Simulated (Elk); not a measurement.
# Rb2MnF4: moments or none

Wanted: the moments of Rb2MnF4 and the energy gained by spin polarisation.

Calculated with Elk 11.2.3 (patched build); PBE with U = 4.00 eV on Mn d; all-electron APW+lo, Dirac cores, scalar-relativistic bands.

## Step 1: Set-up

The structure is tetragonal, space group I4/mmm (No. 139). The conventional cell has a = 4.200 Å, b = 4.200 Å, c = 13.770 Å, α = 90.00°, β = 90.00°, γ = 90.00°. Nearest to Rb lie 9 F at 2.77 to 2.97 Å. Nearest to Mn lie 6 F at 2.10 Å. Nearest to F lie 1 Mn at 2.10 Å and 5 Rb at 2.77 to 2.97 Å. F has 2 Mn at 2.10 Å and 4 Rb at 2.91 Å nearest. Farther neighbours and most contacts between anions are not listed.

Structure file:

```cif
data_structure
_symmetry_space_group_name_H-M 'P 1'
_symmetry_Int_Tables_number 1
_cell_length_a 7.4982
_cell_length_b 7.4982
_cell_length_c 7.4982
_cell_angle_alpha 147.472
_cell_angle_beta 147.472
_cell_angle_gamma 46.666
_cell_volume 121.45
loop_
_atom_site_label
_atom_site_type_symbol
_atom_site_fract_x
_atom_site_fract_y
_atom_site_fract_z
_atom_site_occupancy
Rb1 Rb 0.35369 0.35369 0.00000 1
Rb2 Rb 0.64631 0.64631 0.00000 1
Mn3 Mn 0.00000 0.00000 0.00000 1
F4 F 0.15275 0.15275 0.00000 1
F5 F 0.84725 0.84725 0.00000 1
F6 F 0.50000 0.00000 0.50000 1
F7 F 0.00000 0.50000 0.50000 1
```

The cell comes from a database of computed structures and need not be the stable phase.

## Step 2: Run 1 (ferro +)

Parallel moments need no larger cell; this start tests for a ferromagnetic state only. A Hubbard term is added for the open shell, at a value in common use.

Moments are seeded by fields in the spheres (the last three columns under atoms), set against the wanted direction and reduced each loop.

Contents of elk.in:

```
tasks
  0
  33
  73

xctype
  20

rgkmax
  7.0

nempty
  8

swidth
  0.001837

reducebf
  0.6

epsengy
  1e-05

maxscl
  100

lmaxi
  3

lmaxo
  10

lmaxapw
  10

spinpol
  .true.

sppath
  './'

avec
  -3.96842486171 3.96842486171 13.01076436805
  3.96842486171 -3.96842486171 13.01076436805
  3.96842486171 3.96842486171 -13.01076436805

atoms
  3
  'Rb.in'
  2
  0.3536892100 0.3536892100 0.0000000000   0.000000 0.000000 0.000000
  0.6463107900 0.6463107900 0.0000000000   0.000000 0.000000 0.000000
  'Mn.in'
  1
  0.0000000000 0.0000000000 0.0000000000   0.000000 0.000000 -0.450000
  'F.in'
  4
  0.1527466900 0.1527466900 0.0000000000   0.000000 0.000000 0.000000
  0.8472533100 0.8472533100 0.0000000000   0.000000 0.000000 0.000000
  0.5000000000 0.0000000000 0.5000000000   0.000000 0.000000 0.000000
  0.0000000000 0.5000000000 0.5000000000   0.000000 0.000000 0.000000

ngridk
  8 8 8

dft+u
  1 1
  2 2 0.146997 0.000000

plot3d
  0 0 0
  1 0 0
  0 1 0
  0 0 1
  38 38 38
```

Command:

```sh
> OMP_NUM_THREADS=4 elk
```

Numbers of over 12 decimals in the logs are rounded to 6 here.

The program printed:

```text
Warning(init1): few empty states an atom for a second variation :    8.000000000
 they are its basis, with spin, DFT+U, afieldc (12 by default), in Hartree-Fock and RDMFT; 30 and more for pressures

--- INFO.OUT ---
┌─────────────────────────┐
│ Elk code version 11.2.3 │
└─────────────────────────┘

All units are atomic (Hartree, Bohr, etc.)

┌─────────────────────────────────────────────────┐
│ Ground-state run starting from atomic densities │
└─────────────────────────────────────────────────┘

Lattice vectors :
  -3.968424862       3.968424862       13.01076437
   3.968424862      -3.968424862       13.01076437
   3.968424862       3.968424862      -13.01076437

Reciprocal lattice vectors :
  0.1385591024E-16  0.7916472563      0.2414610368
  0.7916472563      0.1385591024E-16  0.2414610368
  0.7916472563      0.7916472563      0.1422895564E-18

Unit cell volume      :    819.5946720
Brillouin zone volume :   0.3026498608

Muffin-tin inner radius fraction :   0.1000000000E-01

Nuclei treated as point charges

Species : 1 (Rb)
 parameters loaded from : Rb.in
 name : rubidium
 nuclear charge    :   -37.00000000
 electronic charge :    37.00000000
 atomic mass :    155798.2686
 muffin-tin radius :    2.600000000
 number of radial points in muffin-tin :   1193
 inner part over the whole radius :   0.9947532429E-02
 number on inner part of muffin-tin    :    847
 approximate nuclear radius :   0.7999050501E-04
 number of mesh points to nuclear radius :    413
 atomic positions (lattice), magnetic fields (Cartesian) :
  1 :   0.35368921  0.35368921  0.00000000    0.00000000  0.00000000  0.00000000
  2 :  -0.35368921 -0.35368921  0.00000000    0.00000000  0.00000000  0.00000000

Species : 2 (Mn)
 parameters loaded from : Mn.in
 name : manganese
 nuclear charge    :   -25.00000000
 electronic charge :    25.00000000
 atomic mass :    100145.9370
 muffin-tin radius :    2.137322652
 number of radial points in muffin-tin :    993
 inner part over the whole radius :   0.9983672912E-02
 number on inner part of muffin-tin    :    698
 approximate nuclear radius :   0.7074591925E-04
 number of mesh points to nuclear radius :    332
 atomic positions (lattice), magnetic fields (Cartesian) :
  1 :   0.00000000  0.00000000  0.00000000    0.00000000  0.00000000 -0.45000000

Species : 3 (F)
 parameters loaded from : F.in
 name : fluorine
 nuclear charge    :   -9.000000000
 electronic charge :    9.000000000
 atomic mass :    34631.97045
 muffin-tin radius :    1.781102210
 number of radial points in muffin-tin :    593
 inner part over the whole radius :   0.9809147976E-02
 number on inner part of muffin-tin    :    408
 approximate nuclear radius :   0.5278478738E-04
 number of mesh points to nuclear radius :    176
 atomic positions (lattice), magnetic fields (Cartesian) :
  1 :   0.15274669  0.15274669  0.00000000    0.00000000  0.00000000  0.00000000
  2 :  -0.15274669 -0.15274669  0.00000000    0.00000000  0.00000000  0.00000000
  3 :   0.50000000  0.00000000  0.50000000    0.00000000  0.00000000  0.00000000
  4 :   0.00000000  0.50000000  0.50000000    0.00000000  0.00000000  0.00000000

Total number of atoms per unit cell :    7
Total muffin-tin volume :    282.8126520
 ratio of muffin-tin to unit cell volume :   0.3450640441

Spin treatment :
 spin-polarised
 global magnetic field (Cartesian) :    0.000000000       0.000000000       0.000000000
 collinear magnetisation in z-direction

Number of Bravais lattice symmetries :   16
Number of crystal symmetries         :   16
Crystal has inversion symmetry
Real symmetric eigensolver will be used

k-point grid :      8     8     8
k-point offset :    0.000000000       0.000000000       0.000000000
k-point set is reduced with full crystal symmetry group
Total number of k-points :       59

Muffin-tin radius times maximum |G+k| :    7.000000000
 using average radius
Maximum |G+k| for APW functions       :    3.388252647
Maximum (1/2)|G+k|²                   :    5.740127999
Maximum |G| for potential and density :    12.00000000
Constant for pseudocharge density :    8
 order of it for each species :   15  15  15
 order of it for pair densities of each species (exact exchange by exxq0 0: 19) :   15  10   5
Radial integration step length :    1

G-vector grid sizes :     56    56    56
Number of G-vectors :    23861

Maximum angular momentum used for
 APW functions            :   10
 outer part of muffin-tin :   10
 inner part of muffin-tin :    3

Total nuclear charge    :   -135.0000000
Total core charge       :    74.00000000
Total valence charge    :    61.00000000
Total excess charge     :    0.000000000
Total electronic charge :    135.0000000

Effective Wigner radius, rₛ :    1.131685061

Number of empty states         :     56
Total number of valence states :    174
Total number of core states    :     74

Third-order local-orbitals added for an l without core states : T
Total number of local-orbitals :     83

Exchange-correlation functional :     20     0     0
 Perdew-Burke-Ernzerhof, Phys. Rev. Lett. 77, 3865 (1996)
 gradient requirement :    1
 generalised gradient approximation (GGA)

DFT+U calculation
 fully localised limit (FLL)
 see Phys. Rev. B 52, R5467 (1995)
 species : 2 (Mn), l = 2, U =   0.14699700, J =   0.00000000

Smearing type :    3
 Fermi-Dirac
Smearing width :   0.1837000000E-02
Effective electronic temperature (K) :    580.0787206

Mixing type :    3
 Broyden mixing, J. Phys. A: Math. Gen. 17, L317 (1984)

Kohn-Sham potential initialised from atomic data

┌──────────────────────────────┐
│ Self-consistent loop started │
└──────────────────────────────┘

┌─────────────────┐
│ Loop number : 1 │
└─────────────────┘

Energies :
 Fermi                       :     0.19011768731433E-01
 sum of occupied eigenvalues :     -4388.0692702379
 electron kinetic            :      7710.5585461437
 core electron kinetic       :      7409.9290004426
 Coulomb                     :     -14936.195203148
 Coulomb potential           :     -11694.593887046
 nuclear-nuclear             :     -916.49531901957
 electron-nuclear            :     -16364.277987067
 Hartree                     :      2344.5781029388
 Madelung                    :     -9088.8982596248
 xc potential                :     -403.81157838945
 xc effective B-field        :    -0.398943
 external B-field            :      0.000000
 exchange                    :     -290.76000059934
 correlation                 :     -5.996419
 DFT+U                       :     0.308746
 electron entropic           :    -0.10839930147648E-03
 total energy                :     -7522.0844396598
 (external B-field energy excluded from total)

Density of states at Fermi energy :    7.646667475
[...]
Madelung                    :     -9089.3320651478
 xc potential                :     -397.82259704879
 xc effective B-field        :    -0.417346
 external B-field            :      0.000000
 exchange                    :     -290.81266995192
 correlation                 :     -5.995556
 DFT+U                       :     0.315703
 electron entropic           :    -0.38351947674097E-11
 total energy                :     -7528.7029228886
 (external B-field energy excluded from total)

Density of states at Fermi energy :   0.5444281506E-07
 (states/Hartree/unit cell)

Estimated indirect band gap :   0.1120590426
 from k-point 45 to k-point 1
Estimated direct band gap   :   0.1345052028
 at k-point 21

Charges :
 core                        :    74.00000000
 valence                     :    61.00000000
 interstitial                :    5.949570418
 muffin-tins (core leakage)
  species : 1 (Rb)
   atom 1                    :    35.31120134     (  0.9377918222E-04)
   atom 2                    :    35.31120134     (  0.9377918222E-04)
  species : 2 (Mn)
   atom 1                    :    22.98847518     ( -0.2179584797E-06)
  species : 3 (F)
   atom 1                    :    8.874425312     ( -0.2857346177E-06)
   atom 2                    :    8.874425312     ( -0.2857346177E-06)
   atom 3                    :    8.845350547     ( -0.2857319208E-06)
   atom 4                    :    8.845350547     ( -0.2857319208E-06)
 total in muffin-tins        :    129.0504296
 total calculated charge     :    134.9998207
 total charge                :    135.0000000
 error                       :   0.1792638671E-03

Moments :
 interstitial                :   0.2917585560
 muffin-tins
  species : 1 (Rb)
   atom 1                    :   0.1720383221E-02
   atom 2                    :   0.1720383221E-02
  species : 2 (Mn)
   atom 1                    :    4.512884585
  species : 3 (F)
   atom 1                    :   0.3421170586E-01
   atom 2                    :   0.3421170586E-01
   atom 3                    :   0.6174645668E-01
   atom 4                    :   0.6174645668E-01
 total in muffin-tins        :    4.708241676
 total moment                :    5.000000232

RMS change in Kohn-Sham potential (target) :    1.813412754     (  0.1000000000E-05)
Absolute change in total energy (target)   :    6.618483229     (  0.1000000000E-04)

[... loops 3 to 18 left out ...]

┌──────────────────┐
│ Loop number : 19 │
└──────────────────┘

Energies :
 Fermi                       :     0.148845
 sum of occupied eigenvalues :     -4370.9158642445
 electron kinetic            :      7705.0865867756
 core electron kinetic       :      7408.8686058219
 Coulomb                     :     -14930.852477912
 Coulomb potential           :     -11691.383766277
 nuclear-nuclear             :     -916.49531901957
 electron-nuclear            :     -16356.500597975
 Hartree                     :      2342.1434390834
 Madelung                    :     -9085.1605947732
 xc potential                :     -384.20168681160
 xc effective B-field        :    -0.416997
 external B-field            :      0.000000
 exchange                    :     -290.01422001744
 correlation                 :     -5.993754
 DFT+U                       :     0.317628
 electron entropic           :    -0.37784642219982E-11
 total energy                :     -7521.4562373286
 (external B-field energy excluded from total)

Density of states at Fermi energy :   0.5445472912E-07
 (states/Hartree/unit cell)

Estimated indirect band gap :   0.1013040438
 from k-point 45 to k-point 1
Estimated direct band gap   :   0.1543344348
 at k-point 1

Charges :
 core                        :    74.00000000
 valence                     :    61.00000000
 interstitial                :    6.474320657
 muffin-tins (core leakage)
  species : 1 (Rb)
   atom 1                    :    35.42982304     (  0.9312121682E-04)
   atom 2                    :    35.42982304     (  0.9312121682E-04)
  species : 2 (Mn)
   atom 1                    :    23.05796281     ( -0.2179561722E-06)
  species : 3 (F)
   atom 1                    :    8.634318191     ( -0.2857126957E-06)
   atom 2                    :    8.634318191     ( -0.2857126957E-06)
   atom 3                    :    8.669717034     ( -0.2857101244E-06)
   atom 4                    :    8.669717034     ( -0.2857101244E-06)
 total in muffin-tins        :    128.5256793
 total calculated charge     :    134.9998212
 total charge                :    135.0000000
 error                       :   0.1787893462E-03

Moments :
 interstitial                :   0.3000624605
 muffin-tins
  species : 1 (Rb)
   atom 1                    :   0.6214101313E-03
   atom 2                    :   0.6214101313E-03
  species : 2 (Mn)
   atom 1                    :    4.528530826
  species : 3 (F)
   atom 1                    :   0.3015520606E-01
   atom 2                    :   0.3015520606E-01
   atom 3                    :   0.5492678332E-01
   atom 4                    :   0.5492678332E-01
 total in muffin-tins        :    4.699937625
 total moment                :    5.000000086

RMS change in Kohn-Sham potential (target) :   0.1092892938E-06 (  0.1000000000E-05)
Absolute change in total energy (target)   :   0.2936320925E-05 (  0.1000000000E-04)

Convergence targets achieved

┌──────────────────┐
│ Loop number : 20 │
└──────────────────┘

Energies :
 Fermi                       :     0.148845
 sum of occupied eigenvalues :     -4370.9158628286
 electron kinetic            :      7705.0865872265
 core electron kinetic       :      7408.8686037272
 Coulomb                     :     -14930.852477177
 Coulomb potential           :     -11691.383765717
 nuclear-nuclear             :     -916.49531901957
 electron-nuclear            :     -16356.500597067
 Hartree                     :      2342.1434389104
 Madelung                    :     -9085.1605943181
 xc potential                :     -384.20168717061
 xc effective B-field        :    -0.416997
 external B-field            :      0.000000
 exchange                    :     -290.01422004053
 correlation                 :     -5.993754
 DFT+U                       :     0.317628
 electron entropic           :    -0.37784497602649E-11
 total energy                :     -7521.4562361913
 (external B-field energy excluded from total)

Density of states at Fermi energy :   0.5445451524E-07
 (states/Hartree/unit cell)

Estimated indirect band gap :   0.1013038735
 from k-point 45 to k-point 1
Estimated direct band gap   :   0.1543342176
 at k-point 1

Charges :
 core                        :    74.00000000
 valence                     :    61.00000000
 interstitial                :    6.474320534
 muffin-tins (core leakage)
  species : 1 (Rb)
   atom 1                    :    35.42982306     (  0.9312121734E-04)
   atom 2                    :    35.42982306     (  0.9312121734E-04)
  species : 2 (Mn)
   atom 1                    :    23.05796277     ( -0.2179563676E-06)
  species : 3 (F)
   atom 1                    :    8.634318235     ( -0.2857125581E-06)
   atom 2                    :    8.634318235     ( -0.2857125581E-06)
   atom 3                    :    8.669717058     ( -0.2857096928E-06)
   atom 4                    :    8.669717058     ( -0.2857096928E-06)
 total in muffin-tins        :    128.5256795
 total calculated charge     :    134.9998212
 total charge                :    135.0000000
 error                       :   0.1787893476E-03

Moments :
 interstitial                :   0.3000620631
 muffin-tins
  species : 1 (Rb)
   atom 1                    :   0.6213994014E-03
   atom 2                    :   0.6213994014E-03
  species : 2 (Mn)
   atom 1                    :    4.528530335
  species : 3 (F)
   atom 1                    :   0.3015541801E-01
   atom 2                    :   0.3015541801E-01
   atom 3                    :   0.5492702674E-01
   atom 4                    :   0.5492702674E-01
 total in muffin-tins        :    4.699938023
 total moment                :    5.000000086

┌──────────────────────────────┐
│ Self-consistent loop stopped │
└──────────────────────────────┘

Wrote STATE.OUT
```

Wall time 31 min (4 threads of Arm Neoverse V1, shared host); peak memory 0.87 GiB.

Spin moment in the muffin-tin sphere by atom:

```
atom  spin moment in the muffin-tin sphere (μB)
 Rb1                                       0.00
 Rb2                                       0.00
 Mn3                                       4.53
  F4                                       0.03
  F5                                       0.03
  F6                                       0.05
  F7                                       0.05
```

This step gave:

* density of states at the Fermi level: 2.00e-9 states/eV/cell
* moment between the spheres: 0.3001 μB
* magnetization: 5 μB
* final state: ferromagnetic

After 20 cycles the largest moment stands at 4.53 μB.

(Part 1 of 2 ends here.)

[Logs and program files are shortened in this print: banners, set-up blocks, solver, clock and traceback lines can be left out without a mark of their own.]

[Logs are printed without paths, hosts, clocks, repeated set-up lines and the standing remarks that a program may print on its own settings, such as how far it seeks lower states.]

[Hosts, paths, dates, database ids (printed as entryN), source tags and the programs' standing remarks are cut or masked in the printed files.]

[Where a cell is said to come from a database of computed structures, the database is the Materials Project.]
